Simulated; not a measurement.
# AlN (P6_3mc): V_N-Sr_Al, q = 0

One charge state (0) of a complex in AlN (P6_3mc), run in a cell of 72 host atoms with 1 site emptied and Sr put on another atom's site.

Method: plane-wave PAW DFT, r2SCAN; relaxation and single points of a defect supercell.

## Step 1: Set-up

The cell holds 71 atoms: 35 Al, 35 N and 1 Sr. Cell: a = 9.320 Å, b = 9.320 Å, c = 9.956 Å, α = 90.0°, β = 90.0°, γ = 120.0°. It derives from AlN (space group P6_3mc). Nearest the centre at fractional (0.667, 0.500, 0.470): Sr57 at 0.94 Å, Al33 at 2.37 Å, N63 at 2.37 Å, Al26 at 2.39 Å, N66 at 2.39 Å, N58 at 2.39 Å, Al34 at 2.39 Å, N59 at 2.92 Å.

Coordinates:

```xyz
71
Lattice="9.3196 0.0000 0.0000 -4.6598 8.0710 0.0000 0.0000 0.0000 9.9565" Properties=species:S:1:pos:R:3 pbc="T T T"
Al    1.5533    0.8968    2.4852
Al    0.0000    1.7936    4.9743
N     1.5533    0.8968    4.3848
N     0.0000    1.7936    1.8957
Al    1.5533    0.8968    7.4634
Al    0.0000    1.7936    9.9525
N     1.5533    0.8968    9.3631
N     0.0000    1.7936    6.8739
Al    0.0000    3.5871    2.4852
Al   -1.5533    4.4839    4.9743
N     0.0000    3.5871    4.3848
N    -1.5533    4.4839    1.8957
Al    0.0000    3.5871    7.4634
Al   -1.5533    4.4839    9.9525
N     0.0000    3.5871    9.3631
N    -1.5533    4.4839    6.8739
Al   -1.5533    6.2774    2.4852
Al   -3.1065    7.1742    4.9743
N    -1.5533    6.2774    4.3848
N    -3.1065    7.1742    1.8957
Al   -1.5533    6.2774    7.4634
Al   -3.1065    7.1742    9.9525
N    -1.5533    6.2774    9.3631
N    -3.1065    7.1742    6.8739
Al    4.6598    0.8968    2.4852
Al    3.1065    1.7936    4.9743
N     4.6598    0.8968    4.3848
N     3.1065    1.7936    1.8957
Al    4.6598    0.8968    7.4634
Al    3.1065    1.7936    9.9525
N     4.6598    0.8968    9.3631
N     3.1065    1.7936    6.8739
Al    3.1065    3.5871    2.4852
Al    1.5533    4.4839    4.9743
N     1.5533    4.4839    1.8957
Al    3.1065    3.5871    7.4634
Al    1.5533    4.4839    9.9525
N     3.1065    3.5871    9.3631
N     1.5533    4.4839    6.8739
Al    1.5533    6.2774    2.4852
Al    0.0000    7.1742    4.9743
N     1.5533    6.2774    4.3848
N     0.0000    7.1742    1.8957
Al    1.5533    6.2774    7.4634
Al    0.0000    7.1742    9.9525
N     1.5533    6.2774    9.3631
N     0.0000    7.1742    6.8739
Al    7.7663    0.8968    2.4852
Al    6.2130    1.7936    4.9743
N     7.7663    0.8968    4.3848
N     6.2130    1.7936    1.8957
Al    7.7663    0.8968    7.4634
Al    6.2130    1.7936    9.9525
N     7.7663    0.8968    9.3631
N     6.2130    1.7936    6.8739
Al    6.2130    3.5871    2.4852
Sr    4.6598    4.4839    4.9743
N     6.2130    3.5871    4.3848
N     4.6598    4.4839    1.8957
Al    6.2130    3.5871    7.4634
Al    4.6598    4.4839    9.9525
N     6.2130    3.5871    9.3631
N     4.6598    4.4839    6.8739
Al    4.6598    6.2774    2.4852
Al    3.1065    7.1742    4.9743
N     4.6598    6.2774    4.3848
N     3.1065    7.1742    1.8957
Al    4.6598    6.2774    7.4634
Al    3.1065    7.1742    9.9525
N     4.6598    6.2774    9.3631
N     3.1065    7.1742    6.8739
```

The host's dielectric constants go in as inputs: (4.49, 4.49, 4.72) for the electrons alone, (8.15, 8.15, 9.65) with the ions, computed on the host (DFPT, PBEsol, on the r2SCAN cell), and a cell off the functional's own equilibrium shifts the ionic part.

The cell's shortest repeat is 9.3 Å.

## Step 2: Relaxation, r2SCAN

Each atom starts 0.05 Å or so off its site in a random direction: a symmetric start keeps its symmetry, and would miss off-centre moves and Jahn–Teller distortions. Forces are taken at one point at (¼, ¼, ¼).

q0.relax/input.yaml reads:

```yaml
crystal:
  lattice:
    - [9.31956554, 9.0e-08, 0.0]
    - [-4.65978284, 8.07098046, 0.0]
    - [0.0, 0.0, 9.95647772]
  atoms:
    - { symbol: Al, position: [0.22222222, 0.11111111, 0.24960167] }
    - { symbol: Al, position: [0.11111111, 0.22222222, 0.49960167] }
    - { symbol: "N", position: [0.22222222, 0.11111111, 0.44039833] }
    - { symbol: "N", position: [0.11111111, 0.22222222, 0.19039833] }
    - { symbol: Al, position: [0.22222222, 0.11111111, 0.74960167] }
    - { symbol: Al, position: [0.11111111, 0.22222222, 0.99960167] }
    - { symbol: "N", position: [0.22222222, 0.11111111, 0.94039833] }
    - { symbol: "N", position: [0.11111111, 0.22222222, 0.69039833] }
    - { symbol: Al, position: [0.22222222, 0.44444444, 0.24960167] }
    - { symbol: Al, position: [0.11111111, 0.55555556, 0.49960167] }
    - { symbol: "N", position: [0.22222222, 0.44444444, 0.44039833] }
    - { symbol: "N", position: [0.11111111, 0.55555556, 0.19039833] }
    - { symbol: Al, position: [0.22222222, 0.44444444, 0.74960167] }
    - { symbol: Al, position: [0.11111111, 0.55555556, 0.99960167] }
    - { symbol: "N", position: [0.22222222, 0.44444444, 0.94039833] }
    - { symbol: "N", position: [0.11111111, 0.55555556, 0.69039833] }
    - { symbol: Al, position: [0.22222222, 0.77777778, 0.24960167] }
    - { symbol: Al, position: [0.11111111, 0.88888889, 0.49960167] }
    - { symbol: "N", position: [0.22222222, 0.77777778, 0.44039833] }
    - { symbol: "N", position: [0.11111111, 0.88888889, 0.19039833] }
    - { symbol: Al, position: [0.22222222, 0.77777778, 0.74960167] }
    - { symbol: Al, position: [0.11111111, 0.88888889, 0.99960167] }
    - { symbol: "N", position: [0.22222222, 0.77777778, 0.94039833] }
    - { symbol: "N", position: [0.11111111, 0.88888889, 0.69039833] }
    - { symbol: Al, position: [0.55555556, 0.11111111, 0.24960167] }
    - { symbol: Al, position: [0.44444444, 0.22222222, 0.49960167] }
    - { symbol: "N", position: [0.55555556, 0.11111111, 0.44039833] }
    - { symbol: "N", position: [0.44444444, 0.22222222, 0.19039833] }
    - { symbol: Al, position: [0.55555556, 0.11111111, 0.74960167] }
    - { symbol: Al, position: [0.44444444, 0.22222222, 0.99960167] }
    - { symbol: "N", position: [0.55555556, 0.11111111, 0.94039833] }
    - { symbol: "N", position: [0.44444444, 0.22222222, 0.69039833] }
    - { symbol: Al, position: [0.55555556, 0.44444444, 0.24960167] }
    - { symbol: Al, position: [0.44444444, 0.55555556, 0.49960167] }
    - { symbol: "N", position: [0.44444444, 0.55555556, 0.19039833] }
    - { symbol: Al, position: [0.55555556, 0.44444444, 0.74960167] }
    - { symbol: Al, position: [0.44444444, 0.55555556, 0.99960167] }
    - { symbol: "N", position: [0.55555556, 0.44444444, 0.94039833] }
    - { symbol: "N", position: [0.44444444, 0.55555556, 0.69039833] }
    - { symbol: Al, position: [0.55555556, 0.77777778, 0.24960167] }
    - { symbol: Al, position: [0.44444444, 0.88888889, 0.49960167] }
    - { symbol: "N", position: [0.55555556, 0.77777778, 0.44039833] }
    - { symbol: "N", position: [0.44444444, 0.88888889, 0.19039833] }
    - { symbol: Al, position: [0.55555556, 0.77777778, 0.74960167] }
    - { symbol: Al, position: [0.44444444, 0.88888889, 0.99960167] }
    - { symbol: "N", position: [0.55555556, 0.77777778, 0.94039833] }
    - { symbol: "N", position: [0.44444444, 0.88888889, 0.69039833] }
    - { symbol: Al, position: [0.88888889, 0.11111111, 0.24960167] }
    - { symbol: Al, position: [0.77777778, 0.22222222, 0.49960167] }
    - { symbol: "N", position: [0.88888889, 0.11111111, 0.44039833] }
    - { symbol: "N", position: [0.77777778, 0.22222222, 0.19039833] }
    - { symbol: Al, position: [0.88888889, 0.11111111, 0.74960167] }
    - { symbol: Al, position: [0.77777778, 0.22222222, 0.99960167] }
    - { symbol: "N", position: [0.88888889, 0.11111111, 0.94039833] }
    - { symbol: "N", position: [0.77777778, 0.22222222, 0.69039833] }
    - { symbol: Al, position: [0.88888889, 0.44444444, 0.24960167] }
    - { symbol: Sr, position: [0.77777778, 0.55555556, 0.49960167] }
    - { symbol: "N", position: [0.88888889, 0.44444444, 0.44039833] }
    - { symbol: "N", position: [0.77777778, 0.55555556, 0.19039833] }
    - { symbol: Al, position: [0.88888889, 0.44444444, 0.74960167] }
    - { symbol: Al, position: [0.77777778, 0.55555556, 0.99960167] }
    - { symbol: "N", position: [0.88888889, 0.44444444, 0.94039833] }
    - { symbol: "N", position: [0.77777778, 0.55555556, 0.69039833] }
    - { symbol: Al, position: [0.88888889, 0.77777778, 0.24960167] }
    - { symbol: Al, position: [0.77777778, 0.88888889, 0.49960167] }
    - { symbol: "N", position: [0.88888889, 0.77777778, 0.44039833] }
    - { symbol: "N", position: [0.77777778, 0.88888889, 0.19039833] }
    - { symbol: Al, position: [0.88888889, 0.77777778, 0.74960167] }
    - { symbol: Al, position: [0.77777778, 0.88888889, 0.99960167] }
    - { symbol: "N", position: [0.88888889, 0.77777778, 0.94039833] }
    - { symbol: "N", position: [0.77777778, 0.88888889, 0.69039833] }
  host:
    repeats: [3, 3, 2]
    atoms:
      - { symbol: Al, position: [0.66666667, 0.33333333, 0.49920333] }
      - { symbol: Al, position: [0.33333333, 0.66666667, 0.99920333] }
      - { symbol: "N", position: [0.66666667, 0.33333333, 0.88079667] }
      - { symbol: "N", position: [0.33333333, 0.66666667, 0.38079667] }
basis:
  ecutwfc: 500
  xc_grid: 2
hamiltonian:
  xc: r2scan
  pseudopotentials: { kind: paw, paw: { folder: soft_1 } }
kpoints:
  mp_grid: { grid: [1, 1, 1], shift: [0.25, 0.25, 0.25] }
scf:
  occupations: { method: fixed }
  max_iter: 60
output:
  forces: true
  charged_corrections:
    epsilon: [4.49, 4.49, 4.72]
    static_epsilon: [8.15, 8.15, 9.65]
    defect_position: [0.666667, 0.5, 0.47]
relax:
  f_tol: 0.02
  max_steps: 80
  random_displacement: { amplitude: 0.05, seed: 8853 }
checkpoint:
  write: "../q0.relax.run"
  compress: false
  write_wavefunctions: true
  write_every: 100000
```

Launch:

```console
$ dft run input.yaml --threads 4 --pin off --max-ram 15073MiB --backend cpu --events-out ev --progress --plain --runs-dir out
```

Numbers of over 12 decimals in the logs are rounded to 6 here.

Output:

```text
[... repeated set-up lines and file paths are left out, and long positions are rounded to six places ...]
Engine: dft, aarch64-unknown-linux-gnu
Pseudopotentials: kind: paw
Pseudopotential: Al, paw, valence charge 3, recommended cutoff 500 eV (meta_gga), soft_1/Al.paw
Pseudopotential: N, paw, valence charge 5, recommended cutoff 500 eV (meta_gga), soft_1/N.paw
Pseudopotential: Sr, paw, valence charge 10, recommended cutoff 500 eV (meta_gga), soft_1/Sr.paw
Functional definition: r2SCAN
  parameter k0 = 0.174
  parameter k1 = 0.065
  parameter a1 = 4.9479
  exchange = r2scan_x(k0 = k0, k1 = k1, a1 = a1)
  correlation = r2scan_c
Crystal: 71 atoms, lattice volume = 748.907 Å³
Basis set: ecut = 500 eV, 18913 PW (Γ), exchange–correlation on 144×144×150 points (8 copies of the dense FFT grid, shifted against one another)
Bands: 216, of which v1, the nominal top of the filled ones, is band 145 counted from 1 (144 counted from 0)
Symmetry: 1 space group operations
k-points: 1
Non-local potential: Al, projectors of the file, l = 0: 2, l = 1: 2, l = 2: 1
Non-local potential: N, projectors of the file, l = 0: 2, l = 1: 2, l = 2: 1
Non-local potential: Sr, projectors of the file, l = 0: 3, l = 1: 2, l = 2: 2
PAW form: soft (Blöchl's): semilocal exchange-correlation on the pseudo side does not see the compensation charge
PAW frozen core: Al, regenerated for the run's functional (the file was generated under x = pbe(κ = 0.804, μ = 0.219515), c = pbe(β = 0.066725))
PAW frozen core: N, regenerated for the run's functional (the file was generated under x = pbe(κ = 0.804, μ = 0.219515), c = pbe(β = 0.066725))
PAW frozen core: Sr, regenerated for the run's functional (the file was generated under x = pbe(κ = 0.804, μ = 0.219515), c = pbe(β = 0.066725))
PAW one-centre angular grid: Al, 302 points (default); XC on 160 Gauss nodes
PAW one-centre angular grid: N, 302 points (default); XC on 160 Gauss nodes
PAW one-centre angular grid: Sr, 302 points (default); XC on 160 Gauss nodes
Initial density: superposition of atomic densities (chi_scale 0.1, normalization cell, long waves kept (reshape's long-wave potential 0.38 eV rms))
Initial wavefunctions: pseudopotential atomic-orbital guess
Functional: x = r2scan, c = r2scan; τ floored in thin density (d = 2e-4 eV/Å³)
SCF iter   1: F=—  HF=-36083.097793 eV  |F-HF|=—  |Δ(HF+E_count)|=         —  Δρ=1.34e-1  dr2=1.82e2  dr2_τ=1.96e1  ethr=3.10e-3  ⟨swp⟩=6.0  Hψ=848  notcnv=0  defer=69
preconditioner: auto → Resta (q_TF=auto, 2.329 Å⁻¹)  ε∞=3.3  [insulator: Δε(μ)=3.303 eV  Ē_g=15.195 eV  n_scr=156 (ndim 8)  ℏωp=23.0 eV  f_vac=0.000  ε∞_Penn≈3.3]
SCF iter   2: F=—  HF=-36037.553442 eV  |F-HF|=—  |Δ(HF+E_count)|=    4.55e1  Δρ=4.72e-2  dr2=1.62e1  dr2_τ=3.61e0  ethr=3.10e-3  ⟨swp⟩=4.0  Hψ=387  notcnv=0  defer=69
SCF iter   3: F=—  HF=-36039.848158 eV  |F-HF|=—  |Δ(HF+E_count)|=    2.29e0  Δρ=2.32e-2  dr2=2.96e0  dr2_τ=1.93e-1  ethr=3.10e-3  ⟨swp⟩=3.0  Hψ=336  notcnv=0  defer=69
SCF iter   4: F=—  HF=-36040.081360 eV  |F-HF|=—  |Δ(HF+E_count)|=   2.33e-1  Δρ=3.80e-3  dr2=7.28e-2  dr2_τ=1.80e-2  ethr=1.02e-3  ⟨swp⟩=3.0  Hψ=371  notcnv=0  defer=69
SCF iter   5: F=—  HF=-36040.097372 eV  |F-HF|=—  |Δ(HF+E_count)|=   1.60e-2  Δρ=1.33e-3  dr2=1.33e-2  dr2_τ=2.26e-3  ethr=2.51e-5  ⟨swp⟩=3.0  Hψ=297  notcnv=0  defer=69
SCF iter   6: F=—  HF=-36040.095875 eV  |F-HF|=—  |Δ(HF+E_count)|=   1.50e-3  Δρ=4.02e-4  dr2=9.74e-4  dr2_τ=1.30e-4  ethr=4.57e-6  ⟨swp⟩=2.0  Hψ=295  notcnv=0  defer=69
SCF iter   7: F=—  HF=-36040.095571 eV  |F-HF|=—  |Δ(HF+E_count)|=   3.04e-4  Δρ=9.68e-5  dr2=6.68e-5  dr2_τ=7.82e-6  ethr=3.36e-7  ⟨swp⟩=2.0  Hψ=368  notcnv=0  defer=69
SCF iter   8: F=-36040.095576 eV  HF=-36040.095580 eV  |F-HF|=4.35e-6  |Δ(HF+E_count)|=   9.55e-6  Δρ=3.55e-5  dr2=8.55e-6  dr2_τ=1.62e-6  ethr=3.45e-9  ⟨swp⟩=5.0  Hψ=658  notcnv=0
SCF 1 converged in 8 iterations: F = -36040.095576 eV  dr2 = 8.55e-6
  greatest PAW one-centre occupation: 0.991 electrons in one spin orbital (limit 2), on the Sr atom at site 56 (counted from 0), in its partial waves of l = 0
relax step   1: F+E_penalty+E_count = -36040.09557596 eV  Δ(F+E_penalty+E_count) = +0.000e0 eV  max|allowed force component| = 1.310e1 eV/Å  Δτ_max = 0.0000 Å  (8 SCF iters, dr2 threshold 1.00e-5 eV, accepted)
[... the SCF cycles and remarks between the steps are left out from here to the last step ...]
relax step   2: F+E_penalty+E_count = -36045.86578769 eV  Δ(F+E_penalty+E_count) = -5.770e0 eV  max|allowed force component| = 4.755e0 eV/Å  Δτ_max = 0.1948 Å  (6 SCF iters, dr2 threshold 1.00e-4 eV, accepted)
relax step   3: F+E_penalty+E_count = -36048.04447039 eV  Δ(F+E_penalty+E_count) = -2.179e0 eV  max|allowed force component| = 6.617e-1 eV/Å  Δτ_max = 0.1976 Å  (6 SCF iters, dr2 threshold 1.00e-4 eV, accepted)
relax step   4: F+E_penalty+E_count = -36048.05730869 eV  Δ(F+E_penalty+E_count) = -1.284e-2 eV  max|allowed force component| = 5.274e-1 eV/Å  Δτ_max = 0.1307 Å  (6 SCF iters, dr2 threshold 2.74e-5 eV, accepted)
relax step   5: F+E_penalty+E_count = -36048.18302748 eV  Δ(F+E_penalty+E_count) = -1.257e-1 eV  max|allowed force component| = 2.176e-1 eV/Å  Δτ_max = 0.0769 Å  (6 SCF iters, dr2 threshold 1.74e-5 eV, accepted)
relax step   6: F+E_penalty+E_count = -36048.19303099 eV  Δ(F+E_penalty+E_count) = -1.000e-2 eV  max|allowed force component| = 6.852e-2 eV/Å  Δτ_max = 0.0393 Å  (5 SCF iters, dr2 threshold 8.06e-6 eV, accepted)
relax step   7: F+E_penalty+E_count = -36048.19411535 eV  Δ(F+E_penalty+E_count) = -1.084e-3 eV  max|allowed force component| = 2.316e-2 eV/Å  Δτ_max = 0.0095 Å  (5 SCF iters, dr2 threshold 4.66e-7 eV, accepted)
SCF iter   1: F=—  HF=-36048.194690 eV  |F-HF|=—  |Δ(HF+E_count)|=         —  Δρ=9.00e-5  dr2=7.37e-5  dr2_τ=2.59e-4  ethr=2.59e-7  ⟨swp⟩=5.0  Hψ=427  notcnv=0  defer=69
SCF iter   2: F=—  HF=-36048.194184 eV  |F-HF|=—  |Δ(HF+E_count)|=   5.06e-4  Δρ=4.48e-5  dr2=1.55e-5  dr2_τ=7.98e-7  ethr=2.54e-8  ⟨swp⟩=2.0  Hψ=369  notcnv=0  defer=66
SCF iter   3: F=—  HF=-36048.194181 eV  |F-HF|=—  |Δ(HF+E_count)|=   3.24e-6  Δρ=1.47e-5  dr2=1.46e-6  dr2_τ=3.03e-7  ethr=5.34e-9  ⟨swp⟩=2.0  Hψ=295  notcnv=0  defer=66
SCF iter   4: F=-36048.194181 eV  HF=-36048.194181 eV  |F-HF|=2.58e-8  |Δ(HF+E_count)|=   9.12e-9  Δρ=4.37e-6  dr2=9.39e-8  dr2_τ=9.48e-9  ethr=3.45e-11  ⟨swp⟩=4.0  Hψ=804  notcnv=0
SCF 8 converged in 4 iterations: F = -36048.194181 eV  dr2 = 9.39e-8
relax step   8: F+E_penalty+E_count = -36048.19418062 eV  Δ(F+E_penalty+E_count) = -6.527e-5 eV  max|allowed force component| = 1.385e-2 eV/Å  Δτ_max = 0.0022 Å  (4 SCF iters, accepted)
NSCF: frozen V_eff on 1 k-points
the band table was solved once a step of the walk had ended and its energy, with any forces and stress, was formed, with the checks that follow a solve (1225 applications of the Hamiltonian). They found nothing against the state; [...]
iter 1 solved again at ethr=3.23e-11 eV; its pass at ethr=3.10e-3 eV (dr2=9.38e-8 eV) is discarded
SCF iter   1: F=—  HF=-36048.194181 eV  |F-HF|=—  |Δ(HF+E_count)|=         —  Δρ=4.37e-6  dr2=9.40e-8  dr2_τ=9.49e-9  ethr=3.23e-11  ⟨swp⟩=1.0  Hψ=602  notcnv=0
SCF iter   2: F=-36048.194181 eV  HF=-36048.194181 eV  |F-HF|=1.35e-8  |Δ(HF+E_count)|=   2.77e-8  Δρ=2.43e-6  dr2=3.04e-8  dr2_τ=1.81e-9  ethr=3.23e-11  ⟨swp⟩=4.0  Hψ=514  notcnv=0
SCF 9 converged in 2 iterations: F = -36048.194181 eV  dr2 = 3.04e-8
NSCF: frozen V_eff on 1 k-points
the band table was solved once a step of the walk had ended and its energy, with any forces and stress, was formed, with the checks that follow a solve (783 applications of the Hamiltonian). They found nothing against the state; [...]
SCF converged after 2 iterations
Free energy (F): -36048.194181 eV
Harris-Foulkes:  -36048.194181 eV  (|F-HF|=1.35e-8)
Internal energy: -36048.194181 eV  (E = F + TS)
E sigma→0 (E₀):  -36048.194181 eV
Fermi energy:    8.240651 eV
--- Per-component energies (eV) ---
  E_band       = 365.998189
  E_kinetic    = 5775.757653
  E_local      = -8046.958923  (includes V_loc(G=0)·N_el)
  E_nonlocal   = 1763.866100
  E_hartree    = 2928.313882
  E_xc         = -3541.813233
  E_vxc        = -4305.432404  (∫ρ·V_xc dr)
  E_paw        = -23888.422064  (= ΣΔE_a)
  E_vpaw       = -907.112328  (= ΣTr[D̂ρ^β])
  E_aug_tail   = 0.000349  (compensation charges beyond the density's cutoff)
  E_vtau       = 229.250039  (kinetic-family band-sum trace: ∫τ·v_τ [+ j·A + Jᵃ·Aᵃ] dr)
  E_ewald      = -11035.653358
  E_core_change = -3.284588  (= ΣΔE_core)
  E_smearing   = -0.000000  (= −TS)
  E_closure    = -0.000000  (closes the sum)
  Σ components = -36048.194181   (vs F -36048.194181, Δ=0.00e0)
--- Forces (eV/Å), atoms counted from 1 ---
  atom   1  Al     0.00004700     0.00016567     0.00100840
  atom   2  Al     0.00225802    -0.00066720     0.00016048
  [... 23 atoms left out ...]
  atom  26  Al     0.00232435     0.00146989     0.00099486
  [... 6 atoms left out ...]
  atom  33  Al     0.00017405    -0.00004748     0.01076569
  atom  34  Al     0.00331736     0.00191588     0.00142204
  [... 1 atom left out ...]
  atom  36  Al     0.00004370     0.00000955     0.00033681
  [... 20 atoms left out ...]
  atom  57  Sr    -0.01375898    -0.00610549    -0.00214841
  atom  58  N      0.00198756    -0.00146650    -0.00013584
  atom  59  N      0.00387991     0.00144965    -0.00787171
  [... 3 atoms left out ...]
  atom  63  N      0.00203340     0.00164424     0.00134252
  atom  64  Al    -0.00096966    -0.00050823     0.00076740
  [... 1 atom left out ...]
  atom  66  N      0.00093367     0.00367253    -0.00014561
  [... 5 atoms left out ...]
  max |Σ_I F_I| component: 1.42e-2 eV/Å
--- Band table (eV) ---
  k-point 0: bands = ["-25.6560", "-8.6552", "-8.5105", "-8.4623", [... 208 left out ...] "17.8940", "17.9201", "17.9931", "18.0543"]
--- Relaxed structure (8 steps of the walk, 8 accepted, 0 SCFs on fresh bases) ---
  F+E_penalty+E_count = -36048.19418062 eV   max|allowed force component| = 1.385e-2 eV/Å
  atoms:
    - { symbol: Al, position: [0.218427, 0.108357, 0.249417] }
    - { symbol: Al, position: [0.107857, 0.220249, 0.497831] }
    [... 23 atoms left out ...]
    - { symbol: Al, position: [0.434657, 0.217941, 0.496651] }
    [... 6 atoms left out ...]
    - { symbol: Al, position: [0.545602, 0.439292, 0.235146] }
    - { symbol: Al, position: [0.434276, 0.549031, 0.496425] }
    [... 1 atom left out ...]
    - { symbol: Al, position: [0.554522, 0.443747, 0.761112] }
    [... 20 atoms left out ...]
    - { symbol: Sr, position: [0.750737, 0.543688, 0.494029] }
    - { symbol: N, position: [0.905413, 0.429942, 0.429001] }
    - { symbol: N, position: [0.774456, 0.553927, 0.195598] }
    [... 3 atoms left out ...]
    - { symbol: N, position: [0.778448, 0.555668, 0.727701] }
    - { symbol: Al, position: [0.892236, 0.784392, 0.245129] }
    [... 1 atom left out ...]
    - { symbol: N, position: [0.906767, 0.811598, 0.428195] }
    [... 5 atoms left out ...]
```

The job ended after 1.7 min (4 threads of Arm Neoverse V2, shared host; peak memory 1.6 GiB).

Relaxation path:

```csv
step,energy less that of the first step (eV),largest force component (eV/Å)
1,0.0000,13.0998
2,-5.7702,4.7548
3,-7.9489,0.6617
4,-7.9617,0.5274
5,-8.0875,0.2176
6,-8.0975,0.0685
7,-8.0985,0.0232
8,-8.0986,0.0138
```

The atoms that moved most (Å, from the sites as typed, ahead of the random displacement, the mean shift of all atoms taken out):

```csv
atom,dx,dy,dz,length
N63,0.007,0.002,0.377,0.377
N66,0.010,0.274,-0.116,0.298
N58,0.223,-0.116,-0.108,0.273
Sr57,-0.195,-0.094,-0.050,0.223
Al33,-0.067,-0.040,-0.138,0.159
Al36,-0.005,-0.004,0.120,0.120
N38,-0.040,-0.021,0.102,0.111
N70,0.001,0.043,0.075,0.087
```

The largest force component ends at 0.0139 eV/Å, within the tolerance of 0.02 eV/Å. The energy fell by 8.10 eV, counted from the randomly displaced start.

The atoms nearest to the centre after the run:

```csv
atom,distance (Å)
Sr57,0.720
Al34,2.441
Al26,2.444
Al33,2.534
N58,2.645
N66,2.667
N63,2.720
N59,2.867
```

(Continued in part 2 of 2.)

[Logs are printed without paths, hosts, clocks, repeated set-up lines and the standing remarks that a program may print on its own settings, such as how far it seeks lower states.]

[Hosts, paths, dates, database ids (printed as entryN), source tags and the programs' standing remarks are cut or masked in the printed files.]

[A defect's name tells the site on which it was built; relaxed atoms can leave that site.]

[For some hosts the program warned that the k-mesh of the response run may be too coarse for force constants and the static dielectric constant; such warnings are not shown here.]
